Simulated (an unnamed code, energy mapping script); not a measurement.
# MnSe: J from the energies of magnetic orders

Wanted: the magnetic order of MnSe, its couplings and an estimate of its ordering temperature, by PBE+U (4 eV).

Method: PBE with U = 4 eV on Mn d, ortho-atomic projectors; plane waves, U on orthogonalised atomic orbitals unless named otherwise, collinear spin, no spin–orbit coupling, in the unnamed code.

The database entry behind the starting cell is an old determination (1938), so it need not match the best structure at ambient conditions.

**1. The structure**

The structure is cubic, space group F-43m (No. 216). Conventional cell: a = 5.820 Å, b = 5.820 Å, c = 5.820 Å, α = 90.00°, β = 90.00°, γ = 90.00°. Mn has 4 Se at 2.52 Å nearest. Nearest to Se lie 4 Mn at 2.52 Å. Farther neighbours and most contacts between anions are not listed.

Coordinates:

```cif
data_structure
_symmetry_space_group_name_H-M 'P 1'
_symmetry_Int_Tables_number 1
_cell_length_a 4.1154
_cell_length_b 4.1154
_cell_length_c 4.1154
_cell_angle_alpha 60.000
_cell_angle_beta 60.000
_cell_angle_gamma 60.000
_cell_volume 49.28
loop_
_atom_site_label
_atom_site_type_symbol
_atom_site_fract_x
_atom_site_fract_y
_atom_site_fract_z
_atom_site_occupancy
Mn1 Mn 0.00000 0.00000 0.00000 1
Se2 Se 0.25000 0.25000 0.25000 1
```

The U corrects the self-interaction that lets semilocal functionals spread d and f electrons too far. Its value here is typed, not computed.

**2. A first run with parallel moments**

One run in the crystal's own cell, under PBE with U = 3.8 eV on Mn d, ortho-atomic projectors, shows which elements keep a moment. Transition or f elements with 0.3 μB or more enter the spin model; moments induced on other atoms do not.

input.yaml reads:

```yaml
crystal:
  lattice:
    - [0.0, 2.91, 2.91]
    - [2.91, 0.0, 2.91]
    - [2.91, 2.91, 0.0]
  atoms:
    - { symbol: Mn, position: [0.0, 0.0, 0.0], spin: 4.5 }
    - { symbol: Se, position: [0.25, 0.25, 0.25] }
magnetization:
  spin_polarized: true
kpoints:
  mp_grid: { grid: [8, 8, 8] }
hamiltonian:
  xc: pbe
  hubbard:
    sites: [{ species: Mn, l: d, u_eff: 3.8 }]
    projectors: ortho-atomic
scf:
  occupations: { method: fermi_dirac, width: 0.05 }
output:
  eigenvalues: true
```

The run is started by

```console
$ dft run input.yaml --threads 4 --pin off --max-ram 8192MiB --backend cpu --events-out ev --progress --plain --runs-dir out
```

Numbers of over 12 decimals in the logs are rounded to 6 here.

Output:

```text
Engine: dft, aarch64-unknown-linux-gnu
Pseudopotentials: kind: paw
Pseudopotential: Mn, paw, valence charge 15, recommended cutoff 420 eV (normal), Mn.paw
Pseudopotential: Se, paw, valence charge 16, recommended cutoff 420 eV (normal), Se.paw
Functional definition: PBE
  parameter kappa = 0.804
  parameter beta = 0.066725
  exchange = pbe_x(kappa = kappa, mu = beta*pi^2/3)
  correlation = pbe_c(beta = beta)
Crystal: 2 atoms, lattice volume = 49.284 Å³
Basis set: ecut = 420 eV, 941 PW (Γ)
Bands: 22, of which v1, the nominal top of the filled ones, is band 16 counted from 1 (15 counted from 0)
Symmetry: 24 space group operations
Space group: F-43m (ITA 216), of the structure as read, at distance tolerance 3.7e-5 Å
Magnetic group: BNS 216.74 (UNI 1576), of the structure as read, at distance tolerance 3.7e-5 Å
k-points: 29 of 512 (time reversal used)
Non-local potential: Mn, projectors of the file, l = 0: 3, l = 1: 2, l = 2: 3, l = 3: 1
Non-local potential: Se, projectors of the file, l = 0: 2, l = 1: 2, l = 2: 3, l = 3: 1
PAW form: soft (Blöchl's): semilocal exchange-correlation on the pseudo side does not see the compensation charge
PAW one-centre angular grid: Mn, 590 points (default); XC on 64 Gauss nodes
PAW one-centre angular grid: Se, 590 points (default); XC on 64 Gauss nodes
Initial density: superposition of atomic densities (chi_scale 0.1, normalization cell, long waves kept (reshape's long-wave potential 0.00 eV rms))
Starting moments: Σ|m| = 4.5 μB on 1 of 2 sites
Initial wavefunctions: pseudopotential atomic-orbital guess
Functional: x = pbe(κ = 0.804, μ = 0.219515), c = pbe(β = 0.066725)
SCF iter   1: F=—  HF=-9369.344688 eV  |F-HF|=—  |Δ(HF+E_count)|=         —  Δρ=8.43e-2 (↑6.81e-2 ↓8.43e-2)  dr2=1.21e1  dr2_m=6.45e-2  M=4.471 μB ∫|m|=4.477 μB  β_m=1.00  ethr=3.10e-3  ⟨swp⟩=5.4  Hψ=5258  notcnv=0
preconditioner: auto → Kerker (q_TF=auto, 2.525 Å⁻¹)  [metal: Δε(μ)=0.035 eV  Ē_g=10.146 eV  σ=0.050 eV  W_gap=0.17  n_scr=14 (ndim 8)  ℏωp=19.1 eV  f_vac=0.034  D(μ)=4.37/eV (n_scr^D=58)]
spin=Collinear: Kerker preconditioning applied to the charge; magnetization (m = ρ↑ − ρ↓) channel mixes plain (no charge-response kernel on spin).
SCF iter   2: F=—  HF=-9368.057151 eV  |F-HF|=—  |Δ(HF+E_count)|=    1.29e0  Δρ=4.82e-2 (↑4.82e-2 ↓2.53e-2)  dr2=8.69e-1  dr2_m=5.12e-1  M=4.999 μB ∫|m|=5.004 μB  β_m=1.00  ethr=3.10e-3  ⟨swp⟩=3.0  Hψ=3218  notcnv=0  defer=32
preconditioner: auto → none  [insulator: Δε(μ)=0.348 eV  Ē_g=10.078 eV  σ=0.050 eV  W_gap=0.91  n_scr=14 (ndim 8)  ℏωp=19.1 eV  f_vac=0.033  D(μ)=0.02/eV (n_scr^D=0)  ε∞_Penn≈4.6]
[...]
SCF iter   8: F=—  HF=-9367.871158 eV  |F-HF|=—  |Δ(HF+E_count)|=   4.83e-5  Δρ=7.25e-5 (↑7.25e-5 ↓6.70e-5)  dr2=9.10e-7  dr2_m=2.04e-6  M=5.000 μB ∫|m|=5.000 μB  β_m=0.83  ethr=4.99e-8  ⟨swp⟩=2.0  Hψ=2046  notcnv=0  defer=35
SCF iter   9: F=—  HF=-9367.871161 eV  |F-HF|=—  |Δ(HF+E_count)|=   2.76e-6  Δρ=2.95e-5 (↑2.95e-5 ↓2.45e-5)  dr2=7.69e-7  dr2_m=1.56e-7  M=5.000 μB ∫|m|=5.000 μB  β_m=0.69  ethr=3.23e-10  ⟨swp⟩=7.1  Hψ=5587  notcnv=0
iter 10 met the thresholds in force, and the SCF goes on: an eigenvalue changes by 0.61 meV, over its tolerance of 0.50 meV (output.eigenvalues, Limitations)
SCF iter  10: F=-9367.871161 eV  HF=-9367.871160 eV  |F-HF|=3.53e-8  |Δ(HF+E_count)|=   5.24e-7  Δρ=8.06e-6 (↑8.06e-6 ↓7.93e-6)  dr2=1.14e-8  dr2_m=2.57e-8  M=5.000 μB ∫|m|=5.000 μB  β_m=0.79  ethr=3.23e-10  ⟨swp⟩=1.7  Hψ=3798  notcnv=0
SCF iter  11: F=-9367.871161 eV  HF=-9367.871161 eV  |F-HF|=1.19e-9  |Δ(HF+E_count)|=   5.38e-8  Δρ=1.77e-6 (↑1.16e-6 ↓1.77e-6)  dr2=5.88e-10  dr2_m=8.90e-10  M=5.000 μB ∫|m|=5.000 μB  ethr=3.66e-11  ⟨swp⟩=1.1  Hψ=3652  notcnv=0
SCF 1 converged in 11 iterations: F = -9367.871161 eV  dr2 = 5.88e-10
[...]
SCF converged after 11 iterations
an eigenvalue changed by more than its tolerance at an iteration that met the thresholds in force, so the SCF went on 1 time: the last check found none over its tolerance
Magnetization: 5.0000 μB (18.0000 up, 13.0000 down)
Absolute magnetization: 5.0000 μB (∫|ρ↑−ρ↓|, with the PAW one-centre terms)
Spin contamination: 0.0162 ħ² per cell (⟨S²⟩ above its minimum at these occupations)
Per-site moments (μB) at R_I (Å): [(4.413282, 1.039555), (0.030430, 1.039555)]
Free energy (F): -9367.871161 eV
Harris-Foulkes:  -9367.871161 eV  (|F-HF|=1.19e-9)
Internal energy: -9367.871159 eV  (E = F + TS)
E sigma→0 (E₀):  -9367.871160 eV
Entropy (-TS):   -0.000001 eV (-0.001 meV/atom)
Fermi energy:    8.605515 eV
--- Per-component energies (eV) ---
  E_band       = -743.928393
  E_kinetic    = 416.914684
  E_local      = -5128.546172  (includes V_loc(G=0)·N_el)
  E_nonlocal   = -344.341480
  E_hartree    = 2323.992352
  E_xc         = -215.522367
  E_vxc        = -240.439992  (∫ρ·V_xc dr)
  E_hubbard    = 0.552184  (on-site DFT+U / exact-exchange correction)
  E_vhub       = -8.898356  (the Hubbard potential's part of the band-sum identity)
  E_paw        = -3216.568193  (= ΣΔE_a)
  E_vpaw       = -86.601356  (= ΣTr[D̂ρ^β])
  E_aug_tail   = -0.000639  (compensation charges beyond the density's cutoff)
  E_ewald      = -3204.351529
  E_smearing   = -0.000001  (= −TS)
  E_closure    = -0.000000  (closes the sum)
  Σ components = -9367.871161   (vs F -9367.871161, Δ=0.00e0)
--- Band table (eV; the first three rows and the last of 58) ---
  k-point 0 ↑: bands = [... 12 lower, 1.9144, 2.7397, 2.7397, 8.1696, 8.1696, 8.1696, 8.9774, 13.7122, ... 2 higher]
  k-point 1 ↑: bands = [... 12 lower, 1.9499, 2.7347, 2.7347, 7.0091, 8.0002, 8.0002, 9.9015, 13.6447, ... 2 higher]
  k-point 2 ↑: bands = [... 12 lower, 2.0256, 2.7415, 2.7415, 5.4726, 7.6250, 7.6250, 10.6134, 14.0186, ... 2 higher]
  k-point 28 ↓: bands = [... 12 lower, 5.1465, 9.5461, 10.2408, 10.8180, 10.8700, 11.3773, 14.2653, 15.3509, ... 2 higher]
Occupation matrices written to <dir>
```

It took 2.6 s on 4 threads of Arm Neoverse V1, shared host; peak memory 0.37 GiB.

Spin moment in the sphere by atom:

```csv
atom,spin moment in the sphere (μB)
Mn1,4.41
Se2,0.03
```

The run ends ferromagnetic; Mn carries the moments.

**3. Seed run in the crystal's own cell**

A corrected shell can settle in several orbital fillings. One parallel run, with an occupation width a fifth wider than the orders use, therefore is to supply the occupation matrices. All orders start from them.

input.yaml, the sections that differ from step 2:

```yaml
kpoints:
  mp_grid: { grid: [7, 7, 7] }
hamiltonian:
  xc: pbe
  hubbard:
    sites: [{ species: Mn, l: d, u_eff: 4.0 }]
    projectors: ortho-atomic
scf:
  occupations: { method: fermi_dirac, width: 0.06 }
# crystal, magnetization, output: as in step 2
```

Output:

```text
[...]
Crystal: 2 atoms, lattice volume = 49.284 Å³
Basis set: ecut = 420 eV, 941 PW (Γ)
Bands: 22, of which v1, the nominal top of the filled ones, is band 16 counted from 1 (15 counted from 0)
Symmetry: 24 space group operations
[...]
k-points: 20 of 343 (time reversal used)
[...]
Starting moments: Σ|m| = 4.5 μB on 1 of 2 sites
[...]
SCF iter   1: F=—  HF=-9369.257824 eV  |F-HF|=—  |Δ(HF+E_count)|=         —  Δρ=7.89e-2 (↑6.83e-2 ↓7.89e-2)  dr2=1.12e1  dr2_m=4.91e-2  M=4.542 μB ∫|m|=4.548 μB  β_m=1.00  ethr=3.10e-3  ⟨swp⟩=5.4  Hψ=3669  notcnv=0
[...]
SCF iter  11: F=-9367.841886 eV  HF=-9367.841886 eV  |F-HF|=2.19e-9  |Δ(HF+E_count)|=   4.04e-8  Δρ=2.45e-6 (↑1.42e-6 ↓2.45e-6)  dr2=1.05e-9  dr2_m=1.56e-9  M=5.000 μB ∫|m|=5.000 μB  ethr=5.99e-11  ⟨swp⟩=1.0  Hψ=2501  notcnv=0
SCF 1 converged in 11 iterations: F = -9367.841886 eV  dr2 = 1.05e-9
[...]
SCF converged after 11 iterations
[...]
Magnetization: 5.0000 μB (18.0000 up, 13.0000 down)
Absolute magnetization: 5.0000 μB (∫|ρ↑−ρ↓|, with the PAW one-centre terms)
[...]
Per-site moments (μB) at R_I (Å): [(4.419648, 1.039555), (0.027306, 1.039555)]
Free energy (F): -9367.841886 eV
[...]
Internal energy: -9367.841880 eV  (E = F + TS)
E sigma→0 (E₀):  -9367.841883 eV
Entropy (-TS):   -0.000006 eV (-0.003 meV/atom)
Fermi energy:    8.604647 eV
[...]
--- Band table (eV; the first three rows and the last of 40) ---
  k-point 0 ↑: bands = [... 12 lower, 1.8172, 2.6236, 2.6236, 8.1557, 8.1557, 8.1557, 8.9790, 13.7117, ... 2 higher]
  k-point 1 ↑: bands = [... 12 lower, 1.8622, 2.6180, 2.6180, 6.7727, 7.9400, 7.9400, 10.0431, 13.6523, ... 2 higher]
  k-point 2 ↑: bands = [... 12 lower, 1.9469, 2.6345, 2.6345, 5.0153, 7.5006, 7.5006, 10.6996, 14.2597, ... 2 higher]
  k-point 19 ↓: bands = [... 12 lower, 5.3222, 9.6716, 10.3497, 10.7921, 11.0469, 11.4289, 13.9270, 14.9969, ... 2 higher]
Occupation matrices written to <dir>
```

It took 2 s on 4 threads; peak memory 0.35 GiB; 7 s of CPU time.

Read from the output:

```yaml
final_state: ferromagnetic
electrons_in_the_corrected_shells: 5.259 e
largest_moment: 4.42 μB
```

**4. Run 1 (parallel; cell A, 4 atoms)**

Each cell gets its own parallel run on the same mesh, so that most of the mesh error cancels in the differences.

input.yaml reads:

```yaml
crystal:
  lattice:
    - [0.0, -2.91, -2.91]
    - [-2.91, 0.0, -2.91]
    - [2.91, 2.91, -5.82]
  atoms:
    - { symbol: Mn, position: [0.5, 0.5, 0.5], spin: 4.5 }
    - { symbol: Mn, position: [0.0, 0.0, 0.0], spin: 4.5 }
    - { symbol: Se, position: [0.125, 0.125, 0.625] }
    - { symbol: Se, position: [0.625, 0.625, 0.125] }
magnetization:
  spin_polarized: true
kpoints:
  mp_grid: { grid: [6, 6, 6] }
hamiltonian:
  xc: pbe
  hubbard:
    sites:
      - { species: Mn, l: d, u_eff: 4.0 }
      - { site: 0, l: d, u_eff: 4.0, starting_ns: [{ spin: up, occupation_matrix: mn1_major }, { spin: down, occupation_matrix: mn1_minor }] }
      - { site: 1, l: d, u_eff: 4.0, starting_ns: [{ spin: up, occupation_matrix: mn1_major }, { spin: down, occupation_matrix: mn1_minor }] }
    projectors: ortho-atomic
    occupation_matrices:
      mn1_major:
        matrix:
          - [0.997, 0.0, 0.0, 0.0, 0.0]
          - [0.0, 0.994, 0.0, 0.0, 0.0]
          - [0.0, 0.0, 0.994, 0.0, 0.0]
          - [0.0, 0.0, 0.0, 0.997, 0.0]
          - [0.0, 0.0, 0.0, 0.0, 0.994]
      mn1_minor:
        matrix:
          - [0.025, 0.0, 0.0, 0.0, 0.0]
          - [0.0, 0.077, 0.0, 0.0, 0.0]
          - [0.0, 0.0, 0.077, 0.0, 0.0]
          - [0.0, 0.0, 0.0, 0.025, 0.0]
          - [0.0, 0.0, 0.0, 0.0, 0.077]
scf:
  occupations: { method: fermi_dirac, width: 0.05 }
output:
  eigenvalues: true
  write_density: true
  write_potential: true
  elf: true
  volumetric_format: npy
```

Output:

```text
[...]
Crystal: 4 atoms, lattice volume = 98.569 Å³
Basis set: ecut = 420 eV, 1901 PW (Γ)
Bands: 43, of which v1, the nominal top of the filled ones, is band 31 counted from 1 (30 counted from 0)
Symmetry: 12 space group operations
[...]
k-points: 32 of 216 (time reversal used)
[...]
Starting moments: Σ|m| = 9 μB on 2 of 4 sites
[...]
SCF iter   1: F=—  HF=-18738.659046 eV  |F-HF|=—  |Δ(HF+E_count)|=         —  Δρ=8.22e-2 (↑6.81e-2 ↓8.22e-2)  dr2=2.33e1  dr2_m=1.29e-1  M=9.012 μB ∫|m|=9.024 μB  β_m=1.00  ethr=3.10e-3  ⟨swp⟩=6.5  Hψ=9942  notcnv=0  defer=3
[...]
SCF iter   2: F=—  HF=-18736.050809 eV  |F-HF|=—  |Δ(HF+E_count)|=    2.61e0  Δρ=4.77e-2 (↑4.77e-2 ↓2.56e-2)  dr2=1.64e0  dr2_m=1.02e0  M=10.000 μB ∫|m|=10.009 μB  β_m=1.00  ethr=3.10e-3  ⟨swp⟩=3.0  Hψ=6180  notcnv=0  defer=186
[...]
spin=Collinear: Resta preconditioning applied to the charge; magnetization (m = ρ↑ − ρ↓) channel mixes plain (no charge-response kernel on spin).
SCF iter   3: F=—  HF=-18735.531498 eV  |F-HF|=—  |Δ(HF+E_count)|=   5.19e-1  Δρ=1.33e-2 (↑1.33e-2 ↓9.72e-3)  dr2=5.24e-1  dr2_m=1.48e-2  M=10.000 μB ∫|m|=10.004 μB  β_m=1.00  ethr=2.65e-3  ⟨swp⟩=2.1  Hψ=3642  notcnv=0  defer=233
[...]
SCF iter  11: F=-18735.683085 eV  HF=-18735.683085 eV  |F-HF|=3.34e-8  |Δ(HF+E_count)|=   1.60e-6  Δρ=1.76e-6 (↑1.58e-6 ↓1.76e-6)  dr2=1.25e-8  dr2_m=5.18e-10  M=10.000 μB ∫|m|=10.000 μB  ethr=1.61e-10  ⟨swp⟩=7.6  Hψ=10992  notcnv=0
SCF 1 converged in 11 iterations: F = -18735.683085 eV  dr2 = 1.25e-8
[...]
SCF converged after 11 iterations
Magnetization: 10.0000 μB (36.0000 up, 26.0000 down)
Absolute magnetization: 10.0000 μB (∫|ρ↑−ρ↓|, with the PAW one-centre terms)
[...]
Per-site moments (μB) at R_I (Å): [(4.419620, 1.039555), (4.419620, 1.039555), (0.027377, 1.039555), (0.027377, 1.039555)]
Free energy (F): -18735.683085 eV
[...]
Internal energy: -18735.683082 eV  (E = F + TS)
E sigma→0 (E₀):  -18735.683084 eV
Entropy (-TS):   -0.000002 eV (-0.001 meV/atom)
Fermi energy:    8.601446 eV
[...]
--- Specified on-site occupations, and those of the state reported ---
  electrons in the specified blocks: 10.5140 specified, 10.5176 found
  site 1 (l=d) ↑: largest change of an orbital's occupation 0.0005; electrons 4.9760 specified, 4.9775 found; spectral distance 0.0008
[...]
site 0 (l=d) ↓: largest change of an orbital's occupation 0.0005; electrons 0.2810 specified, 0.2813 found; spectral distance 0.0010
[...]
--- Band table (eV; the first three rows and the last of 64) ---
  k-point 0 ↑: bands = [... 27 lower, 2.6650, 2.6988, 2.6988, 3.1226, 7.1256, 7.1256, 8.1558, 8.1558, ... 8 higher]
  k-point 1 ↑: bands = [... 27 lower, 2.6209, 2.6837, 2.6837, 3.6306, 7.1893, 7.1893, 7.4862, 8.0771, ... 8 higher]
  k-point 2 ↑: bands = [... 27 lower, 2.6177, 2.6513, 2.6513, 4.4708, 6.4775, 7.3649, 7.3649, 7.8726, ... 8 higher]
  k-point 31 ↓: bands = [... 27 lower, 9.8145, 10.4231, 10.4231, 10.7022, 10.7022, 11.1262, 11.1262, 11.4333, ... 8 higher]
Occupation matrices written to <dir>
```

Run time: 9.6 s. Hardware: 4 threads; peak memory 0.52 GiB; 37 s of CPU time.

Spin moment in the sphere by atom:

```csv
atom,spin moment in the sphere (μB)
Mn1,4.42
Mn2,4.42
Se3,0.03
Se4,0.03
```

The run ends ferromagnetic.

Spin density in the ac plane at fractional y = 0.000, with atoms of Mn within 0.2 Å of it.

Ten even steps from '0' (0.0 e/Å³) to '9' (8.0 e/Å³), each cell a mean:
```
75100000000014
22000000000001
00000000000000
00000000000000
00000000000000
00000000000000
00000000000000
00000000000000
00000000000000
00000000000000
00000000000000
00000000000000
00000000000000
00000000000000
00000000000000
00000000000000
00000000000000
00000000000000
00000000000000
00000000000000
00000000000000
10000000000001
52000000000025
95100000000027
```
Columns run along a (4.1 Å), rows up along c (7.1 Å). Atoms in or near the plane, at fractional coordinates: Mn at (0.00, 0.00).

ELF in the ac plane at fractional y = 0.000, with atoms of Mn within 0.2 Å of it. It is the smooth field of the valence electrons, not physical close to the nuclei.

Ten even steps from '_' (0.02) to '@' (0.88), each cell a mean:
```
@@%%++::..::======--....++%%
##**==::....::::::::....::++
::::........________........
::::::::::..__________..::::
########++==..________::++**
%%@@@@%%%%**--..____..--**%%
%%%%%%%%%%##**--____..--##%%
%%##**##%%%%##==..__..--##%%
%%##++**%%%%%%**::____--**%%
%%%%####%%%%%%**--..__::++##
%%%%%%%%%%%%%%##--..__..==**
##%%%%%%%%%%##**--..____::==
==**########**==::..______::
..--====++==--::..__________
____..........______________
____________________________
____________________________
______..........____________
......::--====--::..........
....::--++++++++--::........
::....--++******++--....::::
++--..::++**####**--..::==++
%%**--..--**####**==..::**%%
@@%%==::::==****++--..::##@@
```
Columns run along a (4.1 Å), rows up along c (7.1 Å). Atoms in or near the plane, at fractional coordinates: Mn at (0.00, 0.00).

(Part 1 of 2 ends here.)

[Logs and program files are shortened in this print: banners, set-up blocks, solver, clock and traceback lines can be left out without a mark of their own.]

[Logs are printed without paths, hosts, clocks, repeated set-up lines and the standing remarks that a program may print on its own settings, such as how far it seeks lower states.]

[Hosts, paths, dates, database ids (printed as entryN), source tags and the programs' standing remarks are cut or masked in the printed files.]

[Where a cell is said to come from a database of computed structures, the database is the Materials Project.]
